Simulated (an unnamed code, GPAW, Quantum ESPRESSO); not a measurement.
# Trilayer ABC graphene: surface electronic structure, part 4 of 6

How far below the vacuum do the levels of trilayer ABC graphene lie, and where along the normal do they sit?

From the literature, measured:
- Work function, 3 ML region: 4.45 eV (threshold X-PEEM, erfc fit, Schottky corrected; furnace (CCS) grown on 6H-SiC(000-1), 3 ML region; local micron-scale region on SiC; graphene electron-doped by interface charge transfer; Schottky-corrected threshold). “Microscopic correlation between chemical and electronic states in epitaxial graphene on SiC(000-1)”, 2011, arxiv:1104.1359.

unnamed code, Quantum ESPRESSO 7.5 and GPAW 26.7.0; DFT, LDA, plane-wave PAW, default files, scalar-relativistic (the session's first sound run).

So far, work function, upper face (eV): step 3 (relaxing the atoms) 4.60; step 4 (bands by layer) 4.60.

### 6. Quantum ESPRESSO: planar potential

Level of this step: DFT, LDA, plane waves, ultrasoft GBRV pseudopotentials, scalar-relativistic (Quantum ESPRESSO).

pp.x writes the bare plus Hartree potential and average.x takes its planar mean, whose flat part in the vacuum is the vacuum level.

Contents of pp.in:

```
&inputpp
  prefix = 'pes'
  outdir = './tmp'
  filplot = 'v.dat'
  plot_num = 11
/
```

Contents of average.in:

```
1
v.dat
1.0
400
3
3.779
```

On the command line:

```console
$ OMP_NUM_THREADS=1 pp.x -in pp.in > pp.out
$ OMP_NUM_THREADS=1 average.x < average.in > average.out
```

Output:

```text
[banner, memory and clock lines left out]
Program POST-PROC v.7.5 starts

          URL

     ./tmp/pes.save/

     IMPORTANT: XC functional enforced from input :
     Exchange-correlation= PZ
                           (   1   1   0   0   0   0   0)
     Any further DFT definition will be discarded
     Please, verify this is what you really want

     G-vector sticks info

     negative rho (up, down):  1.273E-04 0.000E+00

     Calling punch_plot, plot_num =  11
     Writing data to file  v.dat
     Message from routine chdens:
     namelist plot not found or invalid, exiting
```

Numbers from this step:

```yaml
work_function_upper_face: 4.606 eV
work_function_lower_face: 4.606 eV
```

From the Fermi level. Table of planar mean, electrostatic potential by z:

z (Å), planar mean, electrostatic potential (eV) and a bar from the least value:
```
      0.0        4.6 ##############################
      0.5        4.6 ##############################
      1.0        4.6 ##############################
      1.5        4.6 ##############################
      2.0        4.6 ##############################
      2.5        4.6 ##############################
      3.0        4.6 ##############################
      3.5        4.6 ##############################
      4.0        4.6 ##############################
      4.5        4.6 ##############################
      5.0        4.6 ##############################
      5.5        4.6 ##############################
      6.0        4.5 ##############################
      6.5        3.7 #############################
      7.0       -0.3 ##########################
      7.5      -19.5 ########
      8.0      -23.9 ####
      8.5       -2.1 ########################
      9.0        3.3 #############################
      9.5        3.8 #############################
     10.0        0.8 ###########################
     10.5      -15.3 ############
     11.0      -26.8 #
     11.5       -4.1 ######################
     12.0        3.0 ############################
     12.5        3.8 #############################
     13.0        1.7 ###########################
     13.5      -11.1 ################
     14.0      -28.4 
     14.5       -6.9 ####################
     15.0        2.5 ############################
     15.5        4.2 ##############################
     16.0        4.5 ##############################
     16.5        4.6 ##############################
     17.0        4.6 ##############################
     17.5        4.6 ##############################
     18.0        4.6 ##############################
     18.5        4.6 ##############################
     19.0        4.6 ##############################
     19.5        4.6 ##############################
     20.0        4.6 ##############################
     20.5        4.6 ##############################
     21.0        4.6 ##############################
     21.5        4.6 ##############################
```

### 7. Projected DOS and spectra

projwfc.x splits the states by atom and shell, which the spectra need, since each shell has its own cross section.

Contents of projwfc.in:

```
&projwfc
  prefix = 'pes'
  outdir = './tmp'
  filpdos = 'pes'
  ngauss = 0
  degauss = 0.01102
  DeltaE = 0.05
  Emin = -29.32
  Emax = 12.68
/
```

On the command line:

```console
$ OMP_NUM_THREADS=1 mpirun -n 4 projwfc.x -in projwfc.in > projwfc.out
```

Output:

```text
[banner, memory and clock lines left out]
Program PROJWFC v.7.5 starts

          URL

     ./tmp/pes.save/

     IMPORTANT: XC functional enforced from input :
     Exchange-correlation= PZ
                           (   1   1   0   0   0   0   0)
     Any further DFT definition will be discarded
     Please, verify this is what you really want

     negative rho (up, down):  1.273E-04 0.000E+00

     Gaussian broadening (read from input): ngauss,degauss=   0    0.011020

     Calling projwave ....
     one sub-group per band group will be used

     linear algebra parallelized on   4 procs

  Problem Sizes
  natomwfc =           24
  nx       =           12
  nbnd     =           20
  nkstot   =           37
  npwx     =          893
  nkb      =           48

     Atomic states used for projection
     (read from pseudopotential files):

     state #   1: atom   1 (C  ), wfc  1 (l=0 m= 1)
     state #   2: atom   1 (C  ), wfc  2 (l=1 m= 1)
     state #   3: atom   1 (C  ), wfc  2 (l=1 m= 2)
     state #   4: atom   1 (C  ), wfc  2 (l=1 m= 3)
     state #   5: atom   2 (C  ), wfc  1 (l=0 m= 1)
     state #   6: atom   2 (C  ), wfc  2 (l=1 m= 1)
     state #   7: atom   2 (C  ), wfc  2 (l=1 m= 2)
     state #   8: atom   2 (C  ), wfc  2 (l=1 m= 3)
     state #   9: atom   3 (C  ), wfc  1 (l=0 m= 1)
     state #  10: atom   3 (C  ), wfc  2 (l=1 m= 1)
     state #  11: atom   3 (C  ), wfc  2 (l=1 m= 2)
     state #  12: atom   3 (C  ), wfc  2 (l=1 m= 3)
     state #  13: atom   4 (C  ), wfc  1 (l=0 m= 1)
     state #  14: atom   4 (C  ), wfc  2 (l=1 m= 1)
     state #  15: atom   4 (C  ), wfc  2 (l=1 m= 2)
     state #  16: atom   4 (C  ), wfc  2 (l=1 m= 3)
     state #  17: atom   5 (C  ), wfc  1 (l=0 m= 1)
     state #  18: atom   5 (C  ), wfc  2 (l=1 m= 1)
     state #  19: atom   5 (C  ), wfc  2 (l=1 m= 2)
     state #  20: atom   5 (C  ), wfc  2 (l=1 m= 3)
     state #  21: atom   6 (C  ), wfc  1 (l=0 m= 1)
     state #  22: atom   6 (C  ), wfc  2 (l=1 m= 1)
     state #  23: atom   6 (C  ), wfc  2 (l=1 m= 2)
     state #  24: atom   6 (C  ), wfc  2 (l=1 m= 3)

 k =   0.0000000000  0.0000000000  0.0000000000
==== e(   1) =   -18.90398 eV ====
     psi = 0.259*[#   9]+0.259*[#  13]+0.115*[#   5]+0.115*[#  17]+0.115*[#   1]
          +0.115*[#  21]+0.001*[#   2]+0.001*[#   6]+0.001*[#  18]+0.001*[#  22]

    |psi|^2 = 0.982
==== e(   2) =   -18.68886 eV ====
     psi = 0.244*[#   5]+0.244*[#  17]+0.244*[#   1]+0.244*[#  21]+0.005*[#  10]
          +0.005*[#  14]
    |psi|^2 = 0.986
==== e(   3) =   -18.48201 eV ====
     psi = 0.230*[#   9]+0.230*[#  13]+0.132*[#   5]+0.132*[#  17]+0.132*[#   1]
          +0.132*[#  21]+0.001*[#   2]+0.001*[#   6]+0.001*[#  18]+0.001*[#  22]

    |psi|^2 = 0.991
==== e(   4) =    -8.03274 eV ====
     psi = 0.246*[#  10]+0.246*[#  14]+0.118*[#   6]+0.118*[#  18]+0.116*[#   2]
          +0.116*[#  22]+0.001*[#   1]+0.001*[#   5]+0.001*[#  17]+0.001*[#  21]

    |psi|^2 = 0.966
==== e(   5) =    -7.02660 eV ====
     psi = 0.239*[#   6]+0.239*[#  18]+0.238*[#   2]+0.238*[#  22]+0.005*[#   9]
          +0.005*[#  13]
    |psi|^2 = 0.964
==== e(   6) =    -5.89213 eV ====
     psi = 0.238*[#  10]+0.238*[#  14]+0.125*[#   2]+0.125*[#  22]+0.124*[#   6]
          +0.124*[#  18]+0.001*[#   1]+0.001*[#   5]+0.001*[#  17]+0.001*[#  21]

    |psi|^2 = 0.980
==== e(   7) =    -2.34254 eV ====
     psi = 0.160*[#  11]+0.160*[#  12]+0.160*[#  15]+0.160*[#  16]+0.045*[#   7]
          +0.045*[#   8]+0.045*[#  19]+0.045*[#  20]+0.044*[#   3]+0.044*[#   4]
          +0.044*[#  23]+0.044*[#  24]
    |psi|^2 = 0.997
==== e(   8) =    -2.34254 eV ====
     psi = 0.160*[#  11]+0.160*[#  12]+0.160*[#  15]+0.160*[#  16]+0.045*[#   7]
          +0.045*[#   8]+0.045*[#  19]+0.045*[#  20]+0.044*[#   3]+0.044*[#   4]
          +0.044*[#  23]+0.044*[#  24]
    |psi|^2 = 0.997
==== e(   9) =    -2.32255 eV ====
     psi = 0.125*[#   7]+0.125*[#   8]+0.125*[#  19]+0.125*[#  20]+0.124*[#   3]
          +0.124*[#   4]+0.124*[#  23]+0.124*[#  24]
    |psi|^2 = 0.997
==== e(  10) =    -2.32255 eV ====
     psi = 0.125*[#   7]+0.125*[#   8]+0.125*[#  19]+0.125*[#  20]+0.124*[#   3]
          +0.124*[#   4]+0.124*[#  23]+0.124*[#  24]
    |psi|^2 = 0.997
==== e(  11) =    -2.31112 eV ====
     psi = 0.090*[#  11]+0.090*[#  12]+0.090*[#  15]+0.090*[#  16]+0.080*[#   3]
          +0.080*[#   4]+0.080*[#  23]+0.080*[#  24]+0.080*[#   7]+0.080*[#   8]
          +0.080*[#  19]+0.080*[#  20]
    |psi|^2 = 0.997
==== e(  12) =    -2.31112 eV ====
     psi = 0.090*[#  11]+0.090*[#  12]+0.090*[#  15]+0.090*[#  16]+0.080*[#   3]
          +0.080*[#   4]+0.080*[#  23]+0.080*[#  24]+0.080*[#   7]+0.080*[#   8]
          +0.080*[#  19]+0.080*[#  20]
    |psi|^2 = 0.997
==== e(  13) =     4.35868 eV ====
     psi = 0.002*[#   2]+0.002*[#  22]+0.002*[#   6]+0.002*[#  18]+0.001*[#   1]
          +0.001*[#   5]+0.001*[#  17]+0.001*[#  21]
    |psi|^2 = 0.017
==== e(  14) =     4.60779 eV ====
     psi = 0.004*[#   2]+0.004*[#  22]+0.004*[#   6]+0.004*[#  18]
    |psi|^2 = 0.020
==== e(  15) =     5.37376 eV ====

    |psi|^2 = 0.003
==== e(  16) =     6.60520 eV ====

    |psi|^2 = 0.006
[...]
psi = 0.002*[#   6]+0.002*[#  18]+0.002*[#   2]+0.002*[#  22]+0.002*[#   9]
          +0.002*[#  13]
[...]
psi = 0.003*[#   6]+0.003*[#  18]+0.003*[#   2]+0.003*[#  22]
[...]
psi = 0.124*[#  11]+0.124*[#  12]+0.124*[#  15]+0.124*[#  16]+0.057*[#   7]
          +0.057*[#   8]+0.057*[#  19]+0.057*[#  20]+0.056*[#   3]+0.056*[#   4]
          +0.056*[#  23]+0.056*[#  24]
[...]
psi = 0.124*[#  11]+0.124*[#  12]+0.124*[#  15]+0.124*[#  16]+0.057*[#   7]
          +0.057*[#   8]+0.057*[#  19]+0.057*[#  20]+0.057*[#   3]+0.057*[#   4]
          +0.057*[#  23]+0.057*[#  24]
[...]
k =   0.0000000000  0.0641500299  0.0000000000
[...]
+0.111*[#  21]+0.004*[#  11]+0.004*[#  12]+0.004*[#  15]+0.004*[#  16]
          +0.002*[#   3]+0.002*[#   4]+0.002*[#   7]+0.002*[#   8]+0.002*[#  19]
          +0.002*[#  20]+0.002*[#  23]+0.002*[#  24]+0.001*[#   2]+0.001*[#   6]
          +0.001*[#  18]+0.001*[#  22]
[...]
+0.005*[#  14]+0.003*[#   3]+0.003*[#   4]+0.003*[#   7]+0.003*[#   8]
          +0.003*[#  19]+0.003*[#  20]+0.003*[#  23]+0.003*[#  24]
[...]
+0.128*[#  21]+0.003*[#  11]+0.003*[#  12]+0.003*[#  15]+0.003*[#  16]
          +0.002*[#   3]+0.002*[#   4]+0.002*[#   7]+0.002*[#   8]+0.002*[#  19]
          +0.002*[#  20]+0.002*[#  23]+0.002*[#  24]
[...]
+0.005*[#  13]
[...]
k =   0.0000000000  0.2566001197  0.0000000000
[...]
+0.032*[#  23]+0.032*[#  24]+0.002*[#  10]+0.002*[#  14]
[...]
+0.118*[#  22]
[...]
+0.002*[#  13]
[...]
+0.126*[#  18]
[...]
+0.002*[#  16]+0.002*[#  17]+0.001*[#   1]+0.001*[#  21]
[...]
+0.002*[#   7]+0.002*[#   8]+0.002*[#  19]+0.002*[#  20]
[...]
+0.015*[#   3]+0.015*[#   4]+0.015*[#  23]+0.015*[#  24]
[...]
+0.012*[#   7]+0.012*[#   8]+0.012*[#  19]+0.012*[#  20]
[...]
k =   0.0000000000  0.3207501496  0.0000000000
[...]
+0.041*[#  23]+0.041*[#  24]+0.001*[#  10]+0.001*[#  14]
[...]
+0.002*[#   7]+0.002*[#   8]+0.002*[#  19]+0.002*[#  20]
[...]
psi = 0.002*[#  10]+0.002*[#  14]+0.001*[#   9]+0.001*[#  13]
[...]
+0.002*[#   6]+0.002*[#  18]+0.002*[#  10]+0.002*[#  14]
[...]
+0.001*[#   2]+0.001*[#   6]+0.001*[#  18]+0.001*[#  22]
[...]
k =   0.0000000000  0.3849001795  0.0000000000
[...]
psi = 0.249*[#   6]+0.249*[#  18]+0.247*[#   2]+0.247*[#  22]
[...]
psi = 0.234*[#   2]+0.234*[#  22]+0.232*[#   6]+0.232*[#  18]
[...]
+0.037*[#  23]+0.037*[#  24]+0.001*[#  10]+0.001*[#  14]
[...]
k =   0.0000000000  0.4490502095  0.0000000000
[...]
psi = 0.250*[#   6]+0.250*[#  18]+0.247*[#   2]+0.247*[#  22]
[...]
k =   0.0000000000  0.5132002394  0.0000000000
[...]
psi = 0.001*[#  10]+0.001*[#  14]
[...]
k =   0.0000000000 -0.5773502693  0.0000000000
[...]
k =   0.0555555556  0.0962250449  0.0000000000
[...]
k =   0.0555555556  0.1603750748  0.0000000000
[...]
k =   0.0555555556  0.2245251047  0.0000000000
[...]
k =   0.0555555556  0.2886751346  0.0000000000
[...]
k =   0.0555555556  0.3528251646  0.0000000000
[...]
psi = 0.234*[#   2]+0.234*[#  22]+0.232*[#   6]+0.232*[#  18]
[...]
k =   0.0555555556  0.4169751945  0.0000000000
[...]
psi = 0.249*[#   6]+0.249*[#  18]+0.247*[#   2]+0.247*[#  22]
[...]
psi = 0.237*[#   2]+0.237*[#  22]+0.233*[#   6]+0.233*[#  18]
[...]
k =   0.0555555556  0.4811252244  0.0000000000
[...]
psi = 0.250*[#   6]+0.250*[#  18]+0.247*[#   2]+0.247*[#  22]
[...]
k =   0.0555555556  0.5452752543  0.0000000000
[...]
psi = 0.001*[#   1]+0.001*[#   5]+0.001*[#  17]+0.001*[#  21]
[...]
psi = 0.002*[#  10]+0.002*[#  14]+0.001*[#   5]+0.001*[#  17]
[...]
k =   0.1111111111  0.1924500897  0.0000000000
[...]
+0.006*[#   9]+0.006*[#  13]+0.002*[#   1]+0.002*[#  21]
[...]
psi = 0.003*[#   6]+0.003*[#  18]+0.001*[#   9]+0.001*[#  13]
[...]
+0.004*[#  19]+0.004*[#  20]+0.001*[#   1]+0.001*[#  21]
[...]
+0.011*[#   1]+0.011*[#  21]+0.009*[#   5]+0.009*[#  17]
[...]
psi = 0.243*[#   2]+0.243*[#  22]+0.239*[#   6]+0.239*[#  18]
[...]
k =   0.1111111111  0.2566001197  0.0000000000
[...]
+0.036*[#  23]+0.036*[#  24]+0.002*[#  10]+0.002*[#  14]
[...]
+0.001*[#  11]+0.001*[#  12]+0.001*[#  15]+0.001*[#  16]
[...]
psi = 0.232*[#   6]+0.232*[#  18]+0.229*[#   2]+0.229*[#  22]
[...]
psi = 0.002*[#   2]+0.002*[#  22]
[...]
k =   0.1111111111  0.3207501496  0.0000000000
[...]
+0.043*[#  23]+0.043*[#  24]+0.001*[#  10]+0.001*[#  14]
[...]
+0.105*[#  18]
[...]
psi = 0.235*[#   2]+0.235*[#  22]+0.234*[#   6]+0.234*[#  18]
[...]
+0.002*[#  23]+0.002*[#  24]+0.001*[#  10]+0.001*[#  14]
[...]
+0.122*[#  22]
[...]
+0.001*[#  23]+0.001*[#  24]
[...]
+0.001*[#   1]+0.001*[#  21]
[...]
k =   0.1111111111  0.3849001795  0.0000000000
[...]
+0.050*[#  23]+0.050*[#  24]
[...]
+0.062*[#   5]+0.062*[#  17]
[...]
+0.012*[#  17]+0.012*[#  21]
[...]
+0.118*[#  22]
[...]
psi = 0.249*[#   6]+0.249*[#  18]+0.247*[#   2]+0.247*[#  22]
[...]
+0.125*[#  18]
[...]
+0.109*[#  22]
[...]
psi = 0.239*[#   2]+0.239*[#  22]+0.237*[#   6]+0.237*[#  18]
[...]
+0.129*[#  22]
[...]
+0.001*[#  20]+0.001*[#  23]+0.001*[#  24]
[...]
psi = 0.001*[#   2]+0.001*[#  22]
[...]
+0.002*[#  21]
[...]
+0.020*[#   4]+0.020*[#  23]+0.020*[#  24]
[...]
+0.044*[#  23]+0.044*[#  24]+0.001*[#   9]+0.001*[#  13]
[...]
k =   0.1111111111  0.4490502094  0.0000000000
[...]
+0.026*[#   8]+0.026*[#  19]+0.026*[#  20]
[...]
+0.056*[#  19]+0.056*[#  20]
[...]
psi = 0.129*[#   9]+0.129*[#  13]+0.074*[#   1]+0.074*[#  21]+0.073*[#   5]
[...]
+0.029*[#   4]+0.029*[#  23]+0.029*[#  24]
    |psi|^2 = 0.990
==== e(   4) =   -10.23922 eV ====
     psi = 0.095*[#  11]+0.095*[#  12]+0.095*[#  15]+0.095*[#  16]+0.076*[#   9]
[...]
+0.033*[#  17]+0.032*[#   1]+0.032*[#  21]
    |psi|^2 = 0.990
==== e(   5) =   -10.12460 eV ====
     psi = 0.088*[#   7]+0.088*[#   8]+0.088*[#  19]+0.088*[#  20]+0.088*[#   3]
          +0.088*[#   4]+0.088*[#  23]+0.088*[#  24]+0.072*[#   1]+0.072*[#  21]
          +0.071*[#   5]+0.071*[#  17]
    |psi|^2 = 0.991
==== e(   6) =   -10.02116 eV ====
     psi = 0.081*[#  11]+0.081*[#  12]+0.081*[#  15]+0.081*[#  16]+0.067*[#   9]
          +0.067*[#  13]+0.048*[#   7]+0.048*[#   8]+0.048*[#  19]+0.048*[#  20]
          +0.047*[#   3]+0.047*[#   4]+0.047*[#  23]+0.047*[#  24]+0.039*[#   1]
          +0.039*[#  21]+0.038*[#   5]+0.038*[#  17]
    |psi|^2 = 0.992
==== e(   7) =    -6.38370 eV ====
     psi = 0.130*[#  11]+0.130*[#  12]+0.130*[#  15]+0.130*[#  16]+0.053*[#   3]
          +0.053*[#   4]+0.053*[#   7]+0.053*[#   8]+0.053*[#  19]+0.053*[#  20]
          +0.053*[#  23]+0.053*[#  24]+0.013*[#   9]+0.013*[#  13]+0.006*[#   5]
          +0.006*[#  17]+0.005*[#   1]+0.005*[#  21]
    |psi|^2 = 0.995
==== e(   8) =    -6.32164 eV ====
     psi = 0.118*[#   7]+0.118*[#   8]+0.118*[#  19]+0.118*[#  20]+0.118*[#   3]
          +0.118*[#   4]+0.118*[#  23]+0.118*[#  24]+0.012*[#   1]+0.012*[#   5]
          +0.012*[#  17]+0.012*[#  21]
    |psi|^2 = 0.995
==== e(   9) =    -6.26936 eV ====
     psi = 0.106*[#  11]+0.106*[#  12]+0.106*[#  15]+0.106*[#  16]+0.065*[#   7]
          +0.065*[#   8]+0.065*[#  19]+0.065*[#  20]+0.065*[#   3]+0.065*[#   4]
          +0.065*[#  23]+0.065*[#  24]+0.011*[#   9]+0.011*[#  13]+0.007*[#   1]
          +0.007*[#  21]+0.007*[#   5]+0.007*[#  17]
    |psi|^2 = 0.995
==== e(  10) =    -3.59851 eV ====
     psi = 0.257*[#  10]+0.257*[#  14]+0.125*[#   6]+0.125*[#  18]+0.116*[#   2]
          +0.116*[#  22]
    |psi|^2 = 0.997
==== e(  11) =    -2.78771 eV ====
     ps
```

Numbers from this step:

```
DOS at the Fermi level : 0.0827 states/eV/cell
```

[end of part 4 of 6]

[Logs are printed without paths, hosts, clocks, repeated set-up lines and the standing remarks that a program may print on its own settings, such as how far it seeks lower states.]

[Hosts, paths, dates, database ids (printed as entryN), source tags and the programs' standing remarks are cut or masked in the printed files.]

[Maps of the electrostatic potential energy from the unnamed code leave out the sawtooth potential of an applied field or a dipole correction, so their vacuum need not be flat; work functions include it.]
